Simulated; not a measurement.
**Angle-resolved view of the (111) face of fcc Rh (6-atom slab)**

How far below the vacuum do the levels of the (111) face of fcc Rh (6-atom slab) lie, and where along the normal do they sit?

Method: DFT, r2SCAN, plane-wave PAW, default files, scalar-relativistic, in the first sound run; inputs show where later runs differ.

The database entry behind the starting cell differs from later determinations by our own check (an axis about 0.2 % short against later determinations), so it need not match the best structure at ambient conditions.

## (1) Set-up

It takes space group Fm-3m (No. 225, cubic). The conventional cell has a = 3.796 Å, b = 3.796 Å, c = 3.796 Å, α = 90.00°, β = 90.00°, γ = 90.00°. Nearest to Rh lie 12 Rh at 2.68 Å.

## (2) The crystal that the slab is cut from

The crystal itself, as given and without relaxation, is the reference for what the surface changes.

Input file input.yaml:

```yaml
crystal:
  lattice:
    - [0.0, 1.89785, 1.89785]
    - [1.89785, 0.0, 1.89785]
    - [1.89785, 1.89785, 0.0]
  atoms:
    - { symbol: Rh, position: [0.0, 0.0, 0.0] }
kpoints:
  mp_grid: { grid: [18, 18, 18] }
scf:
  occupations: { method: fermi_dirac, width: 0.05 }
  n_extra_bands: 12
hamiltonian:
  xc: r2scan
  pseudopotentials: { kind: paw }
output:
  forces: true
  stress: true
  efg: { contact_densities: true }
  dos:
    projected: true
    de: 0.05
    e_range: [-30, 12]
    nscf_kmesh: { grid: [24, 24, 24] }
```

The run is started by

```
> dft run input.yaml --threads 2 --pin off --max-ram 6144MiB --backend cpu --events-out ev --progress --plain --runs-dir out
```

Numbers of over 12 decimals in the logs are rounded to 6 here.

The program printed:

```text
scf.n_extra_bands = 12 over 9 filled bands (N_el = 17.0): the run solves 21 bands
Rh: output.efg is read without spin–orbit coupling, which moves field gradients at and beside such atoms by some per cent and up to a factor of two; PAW files take it under magnetization.noncollinear and magnetization.spin_orbit
Engine: dft, aarch64-unknown-linux-gnu
Pseudopotentials: kind: paw
Pseudopotential: Rh, paw, valence charge 17, recommended cutoff 500 eV (meta_gga), Rh.paw
Functional definition: r2SCAN
  parameter k0 = 0.174
  parameter k1 = 0.065
  parameter a1 = 4.9479
  exchange = r2scan_x(k0 = k0, k1 = k1, a1 = a1)
  correlation = r2scan_c
Crystal: 1 atoms, lattice volume = 13.671 Å³
Basis set: ecut = 500 eV, 331 PW (Γ), exchange–correlation on 80×80×80 points (64 copies of the dense FFT grid, shifted against one another)
Bands: 21, of which v1, the nominal top of the filled ones, is band 9 counted from 1 (8 counted from 0)
Symmetry: 48 space group operations
Space group: Fm-3m (ITA 225), of the structure as read, at distance tolerance 2.4e-5 Å
k-points: 195 of 5832
Non-local potential: Rh, projectors of the file, l = 0: 3, l = 1: 2, l = 2: 2, l = 3: 1
PAW form: soft (Blöchl's): semilocal exchange-correlation on the pseudo side does not see the compensation charge
PAW frozen core: Rh, regenerated for the run's functional (the file was generated under x = pbe(κ = 0.804, μ = 0.219515), c = pbe(β = 0.066725))
PAW one-centre angular grid: Rh, 590 points (default); XC on 160 Gauss nodes
Initial density: superposition of atomic densities (neutral atoms: chi_scale 0, normalization atom), corrected by the library's trained network
Initial wavefunctions: pseudopotential atomic-orbital guess
Functional: x = r2scan, c = r2scan; τ floored in thin density (d = 2e-4 eV/Å³)
SCF iter   1: F=—  HF=-6415.266411 eV  |F-HF|=—  |Δ(HF+E_count)|=         —  Δρ=1.02e-2  dr2=3.90e-3  dr2_τ=1.00e-2  ethr=1.77e-3  ⟨swp⟩=5.8  Hψ=21799  notcnv=0  defer=503
preconditioner: auto → none  [metal: Δε(μ)=0.017 eV  Ē_g=29.369 eV  σ=0.050 eV  W_gap=0.08  n_scr=0 (ndim 8)  ℏωp=30.1 eV  f_vac=0.000  D(μ)=1.32/eV (n_scr^D=14)]
SCF iter   2: F=—  HF=-6415.277419 eV  |F-HF|=—  |Δ(HF+E_count)|=   1.10e-2  Δρ=5.49e-3  dr2=1.14e-3  dr2_τ=2.12e-4  ethr=2.29e-5  ⟨swp⟩=2.5  Hψ=7583  notcnv=0  defer=1260
SCF iter   3: F=—  HF=-6415.277756 eV  |F-HF|=—  |Δ(HF+E_count)|=   3.37e-4  Δρ=8.02e-4  dr2=4.71e-5  dr2_τ=1.69e-5  ethr=6.72e-6  ⟨swp⟩=2.3  Hψ=4557  notcnv=0  defer=1260
SCF iter   4: F=—  HF=-6415.277757 eV  |F-HF|=—  |Δ(HF+E_count)|=   1.32e-6  Δρ=2.41e-4  dr2=6.95e-6  dr2_τ=8.11e-7  ethr=2.77e-7  ⟨swp⟩=2.6  Hψ=4400  notcnv=0  defer=1260
SCF iter   5: F=—  HF=-6415.277757 eV  |F-HF|=—  |Δ(HF+E_count)|=   7.84e-8  Δρ=7.79e-5  dr2=3.40e-7  dr2_τ=6.41e-8  ethr=4.09e-8  ⟨swp⟩=2.3  Hψ=3607  notcnv=0  defer=1260
SCF iter   6: F=-6415.277758 eV  HF=-6415.277758 eV  |F-HF|=6.06e-9  |Δ(HF+E_count)|=   8.70e-7  Δρ=6.53e-6  dr2=3.20e-9  dr2_τ=3.05e-10  ethr=5.88e-10  ⟨swp⟩=9.5  Hψ=22311  notcnv=0
SCF 1 converged in 6 iterations: F = -6415.277758 eV  dr2 = 3.20e-9
  greatest PAW one-centre occupation: 1.000 electrons in one spin orbital (limit 2), on the Rh atom at site 0 (counted from 0), in its partial waves of l = 0
NSCF: frozen V_eff on 413 k-points
SCF converged after 6 iterations
Free energy (F): -6415.277758 eV
Harris-Foulkes:  -6415.277758 eV  (|F-HF|=6.06e-9)
Internal energy: -6415.266997 eV  (E = F + TS)
E sigma→0 (E₀):  -6415.272378 eV
Entropy (-TS):   -0.010761 eV (-10.761 meV/atom)
Fermi energy:    22.370051 eV
--- Per-component energies (eV) ---
  E_band       = -100.146288
  E_kinetic    = 573.322116
  E_local      = -1557.077630  (includes V_loc(G=0)·N_el)
  E_nonlocal   = 355.307224
  E_hartree    = 547.993586
  E_xc         = -216.894451
  E_vxc        = -314.253676  (∫ρ·V_xc dr)
  E_paw        = -3604.192366  (= ΣΔE_a)
  E_vpaw       = -274.690711  (= ΣTr[D̂ρ^β])
  E_aug_tail   = 0.000684  (compensation charges beyond the density's cutoff)
  E_vtau       = 21.257251  (kinetic-family band-sum trace: ∫τ·v_τ [+ j·A + Jᵃ·Aᵃ] dr)
  E_ewald      = -2513.356200
  E_core_change = -0.369959  (= ΣΔE_core)
  E_smearing   = -0.010761  (= −TS)
  E_closure    = 0.000000  (closes the sum)
  Σ components = -6415.277758   (vs F -6415.277758, Δ=0.00e0)
--- Forces (eV/Å), atoms counted from 1 ---
  atom   1  Rh     0.00000000     0.00000000     0.00000000
  max |Σ_I F_I| component: 1.25e-32 eV/Å
--- Stress (GPa, compression-positive) ---
        0.981113      -0.000000       0.000000
        0.000000       0.981113      -0.000000
        0.000000      -0.000000       0.981113
  P = ⅓ Tr σ = 0.9811 GPa (9.811 kbar)
--- PAW observables at the nuclei: V_zz in 10²¹ V/m², potentials from the cell's mean, atoms counted from 1 ---
  atom   1  Rh V_zz =    +0.000000   η = 0.0000   by run symmetry: forbidden
            electrostatic potential = -7029.425825 V   contact ρ = 789350.909400 e/Å³
--- Band table (eV; the first three rows and the last of 195) ---
  k-point 0: bands = [... 5 lower, 19.1685, 19.1685, 19.1685, 21.2808, 21.2808, 38.8392, 44.5063, 44.5063, ... 8 higher]
  k-point 1: bands = [... 5 lower, 19.1103, 19.2199, 19.2199, 21.2524, 21.2524, 39.0263, 43.8377, 44.6944, ... 8 higher]
  k-point 2: bands = [... 5 lower, 18.9655, 19.3533, 19.3533, 21.1921, 21.1921, 39.5281, 42.4077, 45.2422, ... 8 higher]
  k-point 194: bands = [... 5 lower, 17.9498, 18.9179, 21.1473, 23.4231, 31.7232, 33.2846, 34.3153, 35.7048, ... 8 higher]
```

Wall time 7.5 s (2 threads of Arm Neoverse V1, shared host); peak memory 0.4 GiB; 14 s of CPU time.

In the SCF lines HF is the Harris–Foulkes energy and dr2 the Hartree energy of the density residual, in eV; the loop may stop once dr2 is under the threshold and the program's other checks hold. Hψ counts applications of the Hamiltonian.

This step gave:

```
free energy                                    : -6415.2778 eV
energy at zero smearing                        : -6415.2724 eV
smearing term TS                               : 0.01076 eV
Fermi energy                                   : 22.37 eV
symmetry operations                            : 48
pressure                                       : 0.9811 GPa
zero of energy                                 : Fermi level
share of occupied states in no projected shell : 0.0109 of the occupied states in the window
DOS at the Fermi level                         : 1.249 states/eV/cell
```

The spectra weight each projected shell by its atomic cross section (Dirac–Hartree–Slater) and angular factor, for unpolarised light with the analyser at 45° from the beam. Broadening, on top of any smearing of the DOS itself: a Gaussian of 0.15 eV and a Lorentzian of 0.05 eV plus 0 times the binding energy (full widths), Fermi edge at 20 K. Curves are cut 10 eV under the photon energy, above any shell that the free atom's threshold puts out of reach, or at the lower edge of the window: 9.7 eV at 21.2 eV, 9.7 eV at 40.8 eV, 9.7 eV at 100 eV, 9.7 eV at 1486.7 eV and 9.7 eV at 9251.7 eV. Dipole terms alone, which is rough above 3 keV; no background, satellites or final-state effects.

Share of each shell in the spectrum's area (%), by photon energy:

| shell | 21.2 eV | 40.8 eV | 100 eV | 1486.7 eV | 9251.7 eV |
| --- | --- | --- | --- | --- | --- |
| Rh 5s | 0.0 | 0.1 | 4.4 | 1.3 | 13.7 |
| Rh 4d | 99.9 | 99.9 | 95.4 | 98.6 | 85.9 |

At the Fermi level the DOS is 1.25 states/eV a cell, and on the broadened curves Rh 4d holds 96 % of the total there.

## (3) Relaxing the atoms

System of this step: Rh. The cell holds 6 atoms: 6 Rh. Cell: a = 2.684 Å, b = 2.684 Å, c = 26.957 Å, α = 90.0°, β = 90.0°, γ = 60.0°. It derives from Rh. How the cell was made: stoichiometric; both faces alike. Regions: L1, 1 atom (1 Rh); L2, 1 atom (1 Rh); L3, 1 atom (1 Rh); mid, 1 atom (1 Rh); rest, 2 atoms (2 Rh). Vacuum lies along c.

The cut or typed positions aren't at rest, and spectra shift with geometry, so the relaxation comes first. 2 atoms are held to stand for the bulk.

Input file input.yaml:

```yaml
crystal:
  lattice:
    - [2.6839652093, 0.0, 0.0]
    - [1.3419826047, 2.3243820542, 0.0]
    - [0.0, 0.0, 26.9572420838]
  atoms:
    - { symbol: Rh, position: [0.0, 0.0, 0.703233737] }
    - { symbol: Rh, position: [0.333333333, 0.333333333, 0.621940242] }
    - { symbol: Rh, position: [0.666666667, 0.666666667, 0.540646747] }
    - { symbol: Rh, position: [0.0, 0.0, 0.459353253] }
    - { symbol: Rh, position: [0.333333333, 0.333333333, 0.378059758] }
    - { symbol: Rh, position: [0.666666667, 0.666666667, 0.296766263] }
kpoints:
  mp_grid: { grid: [12, 12, 1] }
scf:
  occupations: { method: fermi_dirac, width: 0.05 }
  n_extra_bands: 8
hamiltonian:
  xc: r2scan
  pseudopotentials: { kind: paw }
output:
  forces: true
  write_potential: true
  volumetric_format: []
relax:
  f_tol: 0.03
  max_steps: 45
  constraints: [{ sites: [2, 3] }]
```

The program printed:

```text
[...]
Crystal: 6 atoms, lattice volume = 168.174 Å³
Basis set: ecut = 500 eV, 4215 PW (Γ), exchange–correlation on 80×80×800 points (64 copies of the dense FFT grid, shifted against one another)
Bands: 59, of which v1, the nominal top of the filled ones, is band 51 counted from 1 (50 counted from 0)
Symmetry: 12 space group operations
[...]
k-points: 19 of 144
[...]
SCF iter   1: F=—  HF=-38489.848859 eV  |F-HF|=—  |Δ(HF+E_count)|=         —  Δρ=9.51e-3  dr2=2.70e-1  dr2_τ=5.89e-2  ethr=1.77e-3  ⟨swp⟩=8.2  Hψ=5017  notcnv=0  defer=2
[...]
SCF iter   6: F=-38489.908809 eV  HF=-38489.908815 eV  |F-HF|=5.64e-6  |Δ(HF+E_count)|=   1.41e-5  Δρ=6.32e-5  dr2=9.75e-6  dr2_τ=7.63e-7  ethr=2.21e-8  ⟨swp⟩=13.9  Hψ=12403  notcnv=0
SCF 1 converged in 6 iterations: F = -38489.908809 eV  dr2 = 9.75e-6
[...]
relax step   1: F+E_penalty+E_count = -38489.90880932 eV  Δ(F+E_penalty+E_count) = +0.000e0 eV  max|allowed force component| = 3.192e-1 eV/Å  Δτ_max = 0.0000 Å  (6 SCF iters, dr2 threshold 2.25e-5 eV, accepted)
[...]
iter 1 solved again at ethr=2.58e-3 eV; its pass at ethr=3.10e-3 eV (dr2=2.63e0 eV) is discarded
[...]
SCF iter   8: F=-38489.917848 eV  HF=-38489.917849 eV  |F-HF|=3.27e-7  |Δ(HF+E_count)|=   2.42e-6  Δρ=2.01e-5  dr2=7.81e-7  dr2_τ=7.99e-8  ethr=6.24e-9  ⟨swp⟩=13.6  Hψ=11154  notcnv=0
SCF 2 converged in 8 iterations: F = -38489.917848 eV  dr2 = 7.81e-7
  Residual-converged pass: ⟨swp⟩=1.1  Hψ=1198  notcnv=0  max |occ|·‖R‖ = 7.1e-9 eV (tolerance 1.0e-8 eV)  dr2=7.81e-7  dr2_τ=7.99e-8  dr2_onsite=4.13e-8  max |Δocc| = 9.5e-11
relax step   2: F+E_penalty+E_count = -38489.91784829 eV  Δ(F+E_penalty+E_count) = -9.039e-3 eV  max|allowed force component| = 1.981e-1 eV/Å  Δτ_max = 0.0819 Å  (8 SCF iters, dr2 threshold 6.37e-6 eV, accepted)
[...]
SCF iter   7: F=-38489.923116 eV  HF=-38489.923116 eV  |F-HF|=5.62e-7  |Δ(HF+E_count)|=   6.23e-7  Δρ=2.43e-5  dr2=6.39e-7  dr2_τ=8.44e-8  ethr=2.40e-9  ⟨swp⟩=11.2  Hψ=10700  notcnv=0
SCF 3 converged in 7 iterations: F = -38489.923116 eV  dr2 = 6.39e-7
relax step   3: F+E_penalty+E_count = -38489.92311641 eV  Δ(F+E_penalty+E_count) = -5.268e-3 eV  max|allowed force component| = 6.241e-3 eV/Å  Δτ_max = 0.0310 Å  (7 SCF iters, dr2 threshold 2.45e-6 eV, accepted)
[...]
SCF iter   3: F=-38489.923117 eV  HF=-38489.923117 eV  |F-HF|=1.97e-8  |Δ(HF+E_count)|=   2.46e-7  Δρ=6.05e-6  dr2=9.18e-8  dr2_τ=4.35e-9  ethr=9.80e-11  ⟨swp⟩=10.0  Hψ=9905  notcnv=0
SCF 4 converged in 3 iterations: F = -38489.923117 eV  dr2 = 9.18e-8
relax step   4: F+E_penalty+E_count = -38489.92311665 eV  Δ(F+E_penalty+E_count) = -2.352e-7 eV  max|allowed force component| = 6.521e-3 eV/Å  Δτ_max = 0.0000 Å  (3 SCF iters, accepted)
NSCF: frozen V_eff on 19 k-points
the band table was solved once a step of the walk had ended and its energy, with any forces and stress, was formed, with the checks that follow a solve (4924 applications of the Hamiltonian). They found nothing against the state; the energy, forces and stress were not computed again (output.eigenvalues in the input reference)
[...]
SCF iter   3: F=-38489.923117 eV  HF=-38489.923117 eV  |F-HF|=4.91e-9  |Δ(HF+E_count)|=   6.73e-8  Δρ=1.40e-6  dr2=4.32e-9  dr2_τ=1.50e-10  ethr=8.94e-11  ⟨swp⟩=8.6  Hψ=8943  notcnv=0
SCF 5 converged in 3 iterations: F = -38489.923117 eV  dr2 = 4.32e-9
[...]
WARN: The output density's exchange-correlation potential varies sharply where the density is thin. Do not read a vacuum level from v_tot or v_xc, or from such a field of the output density. On a cell that repeats whose density bears no net charge and no dipole along the vacuum's axis use v_es (v_loc + v_h of the components); under efield.dipole_correction with no amplitude use v_es + v_field, which holds any externa [...]
SCF converged after 3 iterations
Free energy (F): -38489.923117 eV
[...]
Internal energy: -38489.861473 eV  (E = F + TS)
E sigma→0 (E₀):  -38489.892295 eV
Entropy (-TS):   -0.061644 eV (-10.274 meV/atom)
Fermi energy:    8.285149 eV
[...]
--- Forces (eV/Å), atoms counted from 1 ---
  atom   1  Rh    -0.00000000    -0.00000000     0.00659899
  atom   2  Rh     0.00000000     0.00000000    -0.00449714
  atom   3  Rh    -0.00000000    -0.00000000     0.15662532
  atom   4  Rh     0.00000000     0.00000000    -0.15662532
  atom   5  Rh    -0.00000000    -0.00000000     0.00449714
  atom   6  Rh     0.00000000     0.00000000    -0.00659899
  max |Σ_I F_I| component: 6.07e-18 eV/Å
--- Band table (eV; the first three rows and the last of 19) ---
  k-point 0: bands = [... 47 lower, 7.1707, 7.1779, 7.1779, 7.3246, 7.4414, 7.4414, 7.9818, 7.9818, ... 4 higher]
  k-point 1: bands = [... 47 lower, 6.9131, 6.9244, 7.2080, 7.2332, 7.4902, 7.5276, 7.7282, 7.9938, ... 4 higher]
  k-point 2: bands = [... 47 lower, 6.5083, 6.7206, 6.8019, 7.0553, 7.2068, 7.5574, 7.6155, 8.0108, ... 4 higher]
  k-point 18: bands = [... 47 lower, 7.2009, 8.2454, 8.2454, 8.4466, 8.6234, 8.6234, 8.6901, 15.5105, ... 4 higher]
--- Relaxed structure (4 steps of the walk, 4 accepted, 0 SCFs on fresh bases) ---
  F+E_penalty+E_count = -38489.92311665 eV   max|allowed force component| = 6.521e-3 eV/Å
  atoms:
    - { symbol: Rh, position: [0, 0, 0.701345] }
    - { symbol: Rh, position: [0.333333, 0.333333, 0.621581] }
    - { symbol: Rh, position: [0.666667, 0.666667, 0.540647] }
    - { symbol: Rh, position: [0.0, 0.0, 0.459353] }
    - { symbol: Rh, position: [0.333333, 0.333333, 0.378419] }
    - { symbol: Rh, position: [0.666667, 0.666667, 0.298655] }
```

Elapsed: 51 s, on 2 threads; peak memory 0.92 GiB; 1.7 min of CPU time.

Relaxation path:

| step | energy less that of the first step (eV) | largest force component (eV/Å) |
| --- | --- | --- |
| 1 | 0.0000 | 0.3192 |
| 2 | -0.0090 | 0.1981 |
| 3 | -0.0143 | 0.0062 |
| 4 | -0.0143 | 0.0065 |

Forces are held to the 12 operations that the run works with; a distortion that breaks them can't arise in this run.

The atoms that moved most (Å):

| atom | dx | dy | dz | length |
| --- | --- | --- | --- | --- |
| Rh1 | 0.000 | 0.000 | -0.051 | 0.051 |
| Rh6 | 0.000 | 0.000 | 0.051 | 0.051 |
| Rh2 | 0.000 | 0.000 | -0.010 | 0.010 |
| Rh5 | 0.000 | 0.000 | 0.010 | 0.010 |

The relaxed structure:

```cif
data_structure
_symmetry_space_group_name_H-M 'P 1'
_symmetry_Int_Tables_number 1
_cell_length_a 2.6840
_cell_length_b 2.6840
_cell_length_c 26.9572
_cell_angle_alpha 90.000
_cell_angle_beta 90.000
_cell_angle_gamma 60.000
_cell_volume 168.17
loop_
_atom_site_label
_atom_site_type_symbol
_atom_site_fract_x
_atom_site_fract_y
_atom_site_fract_z
_atom_site_occupancy
Rh1 Rh 0.00000 0.00000 0.70135 1
Rh2 Rh 0.33333 0.33333 0.62158 1
Rh3 Rh 0.66667 0.66667 0.54065 1
Rh4 Rh 0.00000 0.00000 0.45935 1
Rh5 Rh 0.33333 0.33333 0.37842 1
Rh6 Rh 0.66667 0.66667 0.29865 1
```

This step gave:

```yaml
free_energy: -38489.9231 eV
energy_at_zero_smearing: -38489.8923 eV
smearing_term_ts: 0.06164 eV
fermi_energy: 8.285 eV
symmetry_operations: 12
work_function_upper_face: 5.145 eV
work_function_lower_face: 5.145 eV
```

The relaxation ends 2.4 meV an atom lower, with a largest force component of 0.0065 eV/Å on the free atoms.

(Part 1 of 3 ends here.)

[Logs are printed without paths, hosts, clocks, repeated set-up lines and the standing remarks that a program may print on its own settings, such as how far it seeks lower states.]

[Hosts, paths, dates, database ids (printed as entryN), source tags and the programs' standing remarks are cut or masked in the printed files.]

[Maps of the electrostatic potential energy from the program leave out the sawtooth potential of an applied field or a dipole correction, so their vacuum need not be flat; work functions include it.]
